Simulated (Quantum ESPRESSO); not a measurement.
# Angle-resolved view of monolayer T-GeI2, part 6 of 6

How far below the vacuum do the levels of monolayer T-GeI2 lie, and where along the normal do they sit?

Quantum ESPRESSO 7.5; DFT, PBEsol, plane waves, ultrasoft GBRV pseudopotentials, scalar-relativistic (the session's first sound run).

So far. Step 2 (The crystal that the slab is cut from): At this level the gap is 1.77 eV on the k-mesh of the self-consistent run, which can miss the band edges.

## 9. With spin–orbit coupling

Level of this step: DFT, PBEsol, plane waves, norm-conserving PseudoDojo pseudopotentials, with spin-orbit coupling (Quantum ESPRESSO).

The bands are solved at chosen points on the fixed potential.

Contents of bands.in:

```
&control
  calculation = 'bands'
  prefix = 'pes'
  outdir = './tmp'
  pseudo_dir = './pp'
  verbosity = 'high'
/
&system
  ibrav = 0
  nat = 3
  ntyp = 2
  ecutwfc = 78.0
  ecutrho = 312.0
  occupations = 'smearing'
  nbnd = 44
  smearing = 'fd'
  degauss = 0.00147
  noncolin = .true.
  lspinorb = .true.
/
&electrons
  conv_thr = 1.8e-08
  mixing_beta = 0.3
  electron_maxstep = 120
  mixing_mode = 'local-TF'
  diago_full_acc = .true.
/
ATOMIC_SPECIES
I 126.9045 I.upf
Ge 72.6300 Ge.upf
CELL_PARAMETERS angstrom
 4.130000040 0.000000000 0.000000000
 -2.065000020 3.576683280 0.000000000
 0.000000000 0.000000000 18.394999510
ATOMIC_POSITIONS crystal
I 0.333333330 0.666666670 0.595150500
Ge 0.000000000 0.000000000 0.500000000
I 0.666666670 0.333333330 0.404849500
K_POINTS crystal
61
 0.33333333 0.33333333 0.00000000 1
 0.31666667 0.31666667 0.00000000 1
 0.30000000 0.30000000 0.00000000 1
 0.28333333 0.28333333 0.00000000 1
 0.26666667 0.26666667 0.00000000 1
 0.25000000 0.25000000 0.00000000 1
 ! [... 53 more points ...]
 0.34166667 0.31666667 0.00000000 1
 0.33333333 0.33333333 0.00000000 1
```

The run is started by

```sh
$ OMP_NUM_THREADS=1 mpirun -n 4 pw.x -nk 4 -in bands.in > bands.out
```

The log of the run:

```text
[banner, memory and clock lines left out]
Program PWSCF v.7.5 starts

          URL

     Atomic positions and unit cell read from directory:
     ./tmp/pes.save/

     Message from routine setup:
     using ibrav=0 with symmetry is DISCOURAGED, use correct ibrav instead

     G-vector sticks info

     bravais-lattice index     =            0
     lattice parameter (alat)  =       7.8046  a.u.
     unit-cell volume          =    1833.6942 (a.u.)^3
     number of atoms/cell      =            3
     number of atomic types    =            2
     number of electrons       =        28.00
     number of Kohn-Sham states=           44
     kinetic-energy cutoff     =      78.0000  Ry
     charge density cutoff     =     312.0000  Ry
     Exchange-correlation= PBESOL
                           (   1   4  10   8   0   0   0)
     Non magnetic calculation with spin-orbit

     celldm(1)=   7.804569  celldm(2)=   0.000000  celldm(3)=   0.000000
     celldm(4)=   0.000000  celldm(5)=   0.000000  celldm(6)=   0.000000

     crystal axes: (cart. coord. in units of alat)
               a(1) = (   1.000000   0.000000   0.000000 )
               a(2) = (  -0.500000   0.866025   0.000000 )
               a(3) = (   0.000000   0.000000   4.453995 )

     reciprocal axes: (cart. coord. in units 2 pi/alat)
               b(1) = (  1.000000  0.577351 -0.000000 )
               b(2) = (  0.000000  1.154701  0.000000 )
               b(3) = (  0.000000 -0.000000  0.224518 )

     PseudoPot. # 1 for I  read from file:
     ./pp/I.upf
     Pseudo is Norm-conserving + core correction, Zval =  7.0
     Generated using ONCVPSP code by D. R. Hamann
     Using radial grid of 1210 points, 10 beta functions with:
                l(1) =   0
                l(2) =   0
                l(3) =   1
                l(4) =   1
                l(5) =   1
                l(6) =   1
                l(7) =   2
                l(8) =   2
                l(9) =   2
               l(10) =   2

     PseudoPot. # 2 for Ge read from file:
     ./pp/Ge.upf
     Pseudo is Norm-conserving + core correction, Zval = 14.0
     Generated using ONCVPSP code by D. R. Hamann
     Using radial grid of 1560 points, 10 beta functions with:
                l(1) =   0
                l(2) =   0
                l(3) =   1
                l(4) =   1
                l(5) =   1
                l(6) =   1
                l(7) =   2
                l(8) =   2
                l(9) =   2
               l(10) =   2

     atomic species   valence    mass     pseudopotential
     I                 7.00   126.90450     I ( 1.00)
     Ge               14.00    72.63000     Ge( 1.00)

     12 Sym. Ops., with inversion, found

                                    s                        frac. trans.

      isym =  1     identity

 cryst.   s( 1) = (     1          0          0      )
                  (     0          1          0      )
                  (     0          0          1      )

 cart.    s( 1) = (  1.0000000 -0.0000000  0.0000000 )
                  (  0.0000000  1.0000000  0.0000000 )
                  (  0.0000000  0.0000000  1.0000000 )

      isym =  2     180 deg rotation - cart. axis [1,0,0]

 cryst.   s( 2) = (     1          0          0      )
                  (    -1         -1          0      )
                  (     0          0         -1      )

 cart.    s( 2) = (  1.0000000  0.0000000  0.0000000 )
                  (  0.0000000 -1.0000000  0.0000000 )
                  (  0.0000000  0.0000000 -1.0000000 )

      isym =  3     120 deg rotation - cryst. axis [0,0,1]

 cryst.   s( 3) = (     0          1          0      )
                  (    -1         -1          0      )
                  (     0          0          1      )

 cart.    s( 3) = ( -0.5000000 -0.8660258  0.0000000 )
                  (  0.8660250 -0.5000000  0.0000000 )
                  (  0.0000000  0.0000000  1.0000000 )

      isym =  4     120 deg rotation - cryst. axis [0,0,-1]

 cryst.   s( 4) = (    -1         -1          0      )
                  (     1          0          0      )
                  (     0          0          1      )

 cart.    s( 4) = ( -0.5000000  0.8660258  0.0000000 )
                  ( -0.8660250 -0.5000000  0.0000000 )
                  (  0.0000000  0.0000000  1.0000000 )

      isym =  5     180 deg rotation - cryst. axis [0,1,0]

 cryst.   s( 5) = (    -1         -1          0      )
[...]
cart.    s( 5) = ( -0.5000000 -0.8660258  0.0000000 )
[...]
isym =  6     180 deg rotation - cryst. axis [1,1,0]

 cryst.   s( 6) = (     0          1          0      )
[...]
cart.    s( 6) = ( -0.5000000  0.8660258  0.0000000 )
[...]
isym =  7     inversion

 cryst.   s( 7) = (    -1          0          0      )
[...]
cart.    s( 7) = ( -1.0000000  0.0000000  0.0000000 )
[...]
isym =  8     inv. 180 deg rotation - cart. axis [1,0,0]

 cryst.   s( 8) = (    -1          0          0      )
[...]
cart.    s( 8) = ( -1.0000000 -0.0000000  0.0000000 )
[...]
isym =  9     inv. 120 deg rotation - cryst. axis [0,0,1]

 cryst.   s( 9) = (     0         -1          0      )
[...]
cart.    s( 9) = (  0.5000000  0.8660258  0.0000000 )
[...]
isym = 10     inv. 120 deg rotation - cryst. axis [0,0,-1]

 cryst.   s(10) = (     1          1          0      )
[...]
cart.    s(10) = (  0.5000000 -0.8660258  0.0000000 )
[...]
isym = 11     inv. 180 deg rotation - cryst. axis [0,1,0]

 cryst.   s(11) = (     1          1          0      )
                  (     0         -1          0      )
                  (     0          0          1      )

 cart.    s(11) = (  0.5000000  0.8660258  0.0000000 )
                  (  0.8660250 -0.5000000  0.0000000 )
                  (  0.0000000  0.0000000  1.0000000 )

      isym = 12     inv. 180 deg rotation - cryst. axis [1,1,0]

 cryst.   s(12) = (     0         -1          0      )
                  (    -1          0          0      )
                  (     0          0          1      )

 cart.    s(12) = (  0.5000000 -0.8660258  0.0000000 )
                  ( -0.8660250 -0.5000000  0.0000000 )
                  (  0.0000000  0.0000000  1.0000000 )

   Cartesian axes

     site n.     atom                  positions (alat units)
         1        I      tau(   1) = (  -0.0000000   0.5773500   2.6507973  )
         2        Ge     tau(   2) = (   0.0000000   0.0000000   2.2269975  )
         3        I      tau(   3) = (   0.5000000   0.2886750   1.8031976  )

[...]
k(   10) = (   0.1833333   0.3175428   0.0000000), wk =   0.0163934
        k(   11) = (   0.1666667   0.2886753   0.0000000), wk =   0.0163934
        k(   12) = (   0.1500000   0.2598077   0.0000000), wk =   0.0163934
        k(   13) = (   0.1333333   0.2309402   0.0000000), wk =   0.0163934
        k(   14) = (   0.1166667   0.2020727   0.0000000), wk =   0.0163934
        k(   15) = (   0.1000000   0.1732052   0.0000000), wk =   0.0163934
        k(   16) = (   0.0833333   0.1443376   0.0000000), wk =   0.0163934
[...]
cryst. coord.
[...]
k(   54) = (   0.3916667   0.2166667   0.0000000), wk =   0.0163934
        k(   55) = (   0.3833333   0.2333333   0.0000000), wk =   0.0163934
        k(   56) = (   0.3750000   0.2500000   0.0000000), wk =   0.0163934
        k(   57) = (   0.3666667   0.2666667   0.0000000), wk =   0.0163934
        k(   58) = (   0.3583333   0.2833333   0.0000000), wk =   0.0163934
        k(   59) = (   0.3500000   0.3000000   0.0000000), wk =   0.0163934
        k(   60) = (   0.3416667   0.3166667   0.0000000), wk =   0.0163934
        k(   61) = (   0.3333333   0.3333333   0.0000000), wk =   0.0163934

     Dense  grid:   170289 G-vectors     FFT dimensions: (  45,  45, 200)

     Dynamical RAM for                 wfc:      28.64 MB

     Dynamical RAM for     wfc (w. buffer):      28.64 MB

     Dynamical RAM for           str. fact:       5.20 MB

     Dynamical RAM for           local pot:       0.00 MB

     Dynamical RAM for          nlocal pot:      33.20 MB

     Dynamical RAM for                qrad:       7.43 MB

     Dynamical RAM for          rho,v,vnew:      68.26 MB

     Dynamical RAM for           G-vectors:      11.04 MB

     Dynamical RAM for          h,s,v(r/c):       0.35 MB

     Dynamical RAM for          <psi|beta>:       0.14 MB

     Dynamical RAM for                 psi:      57.29 MB

     Dynamical RAM for                hpsi:      57.29 MB

     Dynamical RAM for      wfcinit/wfcrot:      43.01 MB

     The potential is recalculated from file :
     ./tmp/pes.save/charge-density

     Starting wfcs are   34 randomized atomic wfcs +   10 random wfcs

     Band Structure Calculation
     Davidson diagonalization with overlap

     Computing kpt #:     1  of    16 on this pool

     Computing kpt #:     2  of    16 on this pool

     Computing kpt #:     3  of    16 on this pool

     Computing kpt #:     4  of    16 on this pool

     Computing kpt #:     5  of    16 on this pool

     Computing kpt #:     6  of    16 on this pool

     Computing kpt #:     7  of    16 on this pool

     Computing kpt #:     8  of    16 on this pool

     Computing kpt #:     9  of    16 on this pool

     Computing kpt #:    10  of    16 on this pool

     Computing kpt #:    11  of    16 on this pool

     Computing kpt #:    12  of    16 on this pool

     Computing kpt #:    13  of    16 on this pool

     Computing kpt #:    14  of    16 on this pool

     Computing kpt #:    15  of    16 on this pool

     Computing kpt #:    16  of    16 on this pool

     ethr =  6.43E-11,  avg # of iterations = 57.1

     End of band structure calculation

          k = 0.3333 0.5774 0.0000 ( 21327 PWs)   bands (ev):

   -26.2334 -26.2334 -26.2326 -26.2326 -25.6498 -25.6498 -25.6496 -25.6496
   -25.6466 -25.6466 -13.6113 -13.6113 -13.6100 -13.6100  -9.4783  -9.4783
    -5.6229  -5.6229  -5.3985  -5.3985  -5.1476  -5.1476  -3.4851  -3.4851
    -3.3249  -3.3249  -2.1112  -2.1112   1.7735   1.7735   1.7858   1.7858
     2.3795   2.3795   5.3957   5.3957   5.8340   5.8340   5.9298   5.9298
     6.0856   6.0856   6.4838   6.4838

          k = 0.3167 0.5485 0.0000 ( 21329 PWs)   bands (ev):

   -26.2334 -26.2334 -26.2326 -26.2326 -25.6499 -25.6499 -25.6495 -25.6495
   -25.6466 -25.6466 -13.6347 -13.6347 -13.5943 -13.5943  -9.4732  -9.4732
    -5.6390  -5.6390  -5.3909  -5.3909  -5.1104  -5.1104  -3.5094  -3.5094
    -3.3022  -3.3022  -2.1063  -2.1063   1.6917   1.6917   1.8614   1.8614
     2.3704   2.3704   5.3041   5.3041   5.6406   5.6406   5.9825   5.9825
     6.1096   6.1096   6.5513   6.5513

          k = 0.3000 0.5196 0.0000 ( 21339 PWs)   bands (ev):

   -26.2334 -26.2334 -26.2326 -26.2326 -25.6501 -25.6501 -25.6494 -25.6494
   -25.6466 -25.6466 -13.6703 -13.6703 -13.5832 -13.5832  -9.4561  -9.4561
    -5.6715  -5.6715  -5.3629  -5.3629  -5.0200  -5.0200  -3.5646  -3.5646
    -3.2505  -3.2505  -2.0899  -2.0899   1.5963   1.5963   1.9394   1.9394
     2.3466   2.3466   5.1586   5.1586   5.3732   5.3732   5.8614   5.8614
     6.1269   6.1269   6.6119   6.6119

          k = 0.2833 0.4907 0.0000 ( 21343 PWs)   bands (ev):

   -26.2335 -26.2335 -26.2325 -26.2325 -25.6502 -25.6502 -25.6492 -25.6492
[...]
6.1058   6.1058   6.6043   6.6043

          k = 0.2667 0.4619 0.0000 ( 21339 PWs)   bands (ev):

[...]
6.0109   6.0109   6.5597   6.5597

          k = 0.2500 0.4330 0.0000 ( 21351 PWs)   bands (ev):

[...]
5.8418   5.8418   6.3575   6.3575

          k = 0.2333 0.4041 0.0000 ( 21327 PWs)   bands (ev):

[...]
5.6373   5.6373   6.1670   6.1670

          k = 0.2167 0.3753 0.0000 ( 21327 PWs)   bands (ev):

[...]
5.4258   5.4258   6.0037   6.0037

          k = 0.2000 0.3464 0.0000 ( 21299 PWs)   bands (ev):

[...]
5.2223   5.2223   5.8604   5.8604

          k = 0.1833 0.3175 0.0000 ( 21321 PWs)   bands (ev):

[...]
5.0373   5.0373   5.7224   5.7224

          k = 0.1667 0.2887 0.0000 ( 21329 PWs)   bands (ev):

[...]
4.9087   4.9087   5.5795   5.5795

          k = 0.1500 0.2598 0.0000 ( 21327 PWs)   bands (ev):

[...]
4.9610   4.9610   5.4341   5.4341

          k = 0.1333 0.2309 0.0000 ( 21321 PWs)   bands (ev):

[...]
5.0272   5.0272   5.3027   5.3027

          k = 0.1167 0.2021 0.0000 ( 21319 PWs)   bands (ev):

[...]
5.0273   5.0273   5.2379   5.2379

          k = 0.1000 0.1732 0.0000 ( 21309 PWs)   bands (ev):

[...]
4.9335   4.9335   5.2551   5.2551

          k = 0.0833 0.1443 0.0000 ( 21265 PWs)   bands (ev):

[...]
4.8433   4.8433   5.2689   5.2689

[...]
k = 0.3917 0.4763 0.0000 ( 21349 PWs)   bands (ev):

[...]
6.1051   6.1051   6.5812   6.5812

          k = 0.3833 0.4907 0.0000 ( 21361 PWs)   bands (ev):

[...]
6.1205   6.1205   6.6075   6.6075

          k = 0.3750 0.5052 0.0000 ( 21373 PWs)   bands (ev):

[...]
6.1348   6.1348   6.6162   6.6162

          k = 0.3667 0.5196 0.0000 ( 21359 PWs)   bands (ev):

[...]
6.1453   6.1453   6.6075   6.6075

          k = 0.3583 0.5340 0.0000 ( 21345 PWs)   bands (ev):

[...]
6.1474   6.1474   6.5846   6.5846

          k = 0.3500 0.5485 0.0000 ( 21339 PWs)   bands (ev):

[...]
6.1335   6.1335   6.5514   6.5514

          k = 0.3417 0.5629 0.0000 ( 21349 PWs)   bands (ev):

[...]
-5.6281  -5.6281  -5.3960  -5.3960  -5.1378  -5.1378  -3.4907  -3.4907
    -3.3197  -3.3197  -2.1103  -2.1103   1.7396   1.7396   1.8181   1.8181
     2.3767   2.3767   5.3487   5.3487   5.8048   5.8048   5.9491   5.9491
     6.1023   6.1023   6.5046   6.5046

          k = 0.3333 0.5774 0.0000 ( 21327 PWs)   bands (ev):

   -26.2334 -26.2334 -26.2326 -26.2326 -25.6498 -25.6498 -25.6496 -25.6496
   -25.6466 -25.6466 -13.6113 -13.6113 -13.6100 -13.6100  -9.4783  -9.4783
    -5.6229  -5.6229  -5.3985  -5.3985  -5.1476  -5.1476  -3.4851  -3.4851
    -3.3249  -3.3249  -2.1112  -2.1112   1.7735   1.7735   1.7858   1.7858
     2.3795   2.3795   5.3957   5.3957   5.8340   5.8340   5.9298   5.9298
     6.0856   6.0856   6.4838   6.4838

     XML data file, pseudopotentials, collected wavefunctions

                                        0.00s GPU  (     920 calls)
```

Run time: 9.4 min. Hardware: 4 MPI ranks of Arm Neoverse V1, shared host; 38 min of CPU time.

This step gave:

```
gap on the path              : 1.965 eV
least direct gap on the path : 2.345 eV
valence top on path          : 0.0221 eV
```

The electronic bands at the labelled points (eV, zero at the valence-band maximum; v1 is the highest filled band, c1 the lowest empty one):

```tsv
point	v4	v3	v2	v1	c1	c2	c3	c4
K	-1.70	-1.70	-0.49	-0.49	3.40	3.40	3.41	3.41
halfway	-1.30	-1.30	-0.14	-0.14	2.82	2.82	3.34	3.34
Γ	-0.65	-0.65	-0.45	-0.45	1.99	1.99	2.52	2.52
halfway	-1.00	-1.00	-0.27	-0.27	2.59	2.59	3.23	3.23
M	-1.24	-1.24	-0.94	-0.94	2.70	2.70	3.43	3.43
halfway	-1.50	-1.50	-0.59	-0.59	3.19	3.19	3.52	3.52
K	-1.70	-1.70	-0.49	-0.49	3.40	3.40	3.41	3.41
```

On this path the gap is indirect, 1.97 eV, with the valence top between K and Γ and the conduction bottom at Γ. The least direct gap is 2.35 eV.

## 10. What came out

| Item | Value |
| --- | --- |
| ionisation potential | 5.62 eV |
| electron affinity (Kohn–Sham) | 3.56 eV |

In words: The valence top of monolayer T-GeI2 lies 5.62 eV below the vacuum and the lowest empty level 3.56 eV without spin–orbit coupling (5.53 and 3.57 eV with it). The gap on the path is indirect, from a point between K and Γ to Γ; with spin–orbit coupling it is indirect, from a point between K and Γ to Γ, 1.96 eV. The scalar-relativistic gap is 0.33 eV wider than in the crystal as given, the usual direction, since the bands that disperse along the stacking narrow in few sheets; relaxation of the sheet may add to it. The in-plane lattice is the parent's, not this functional's own, and band edges are sensitive to such strain. Where the k-mesh misses a band edge that the path finds, ionisation potential and affinity are moved to the path's edges (steps: bands potential and soc potential). The affinity uses the Kohn–Sham gap, which is too small, so the true affinity is lower and the true ionisation potential usually higher.

[Logs are printed without paths, hosts, clocks, repeated set-up lines and the standing remarks that a program may print on its own settings, such as how far it seeks lower states.]

[Hosts, paths, dates, database ids (printed as entryN), source tags and the programs' standing remarks are cut or masked in the printed files.]

[Maps of the electrostatic potential energy from the unnamed code leave out the sawtooth potential of an applied field or a dipole correction, so their vacuum need not be flat; work functions include it.]
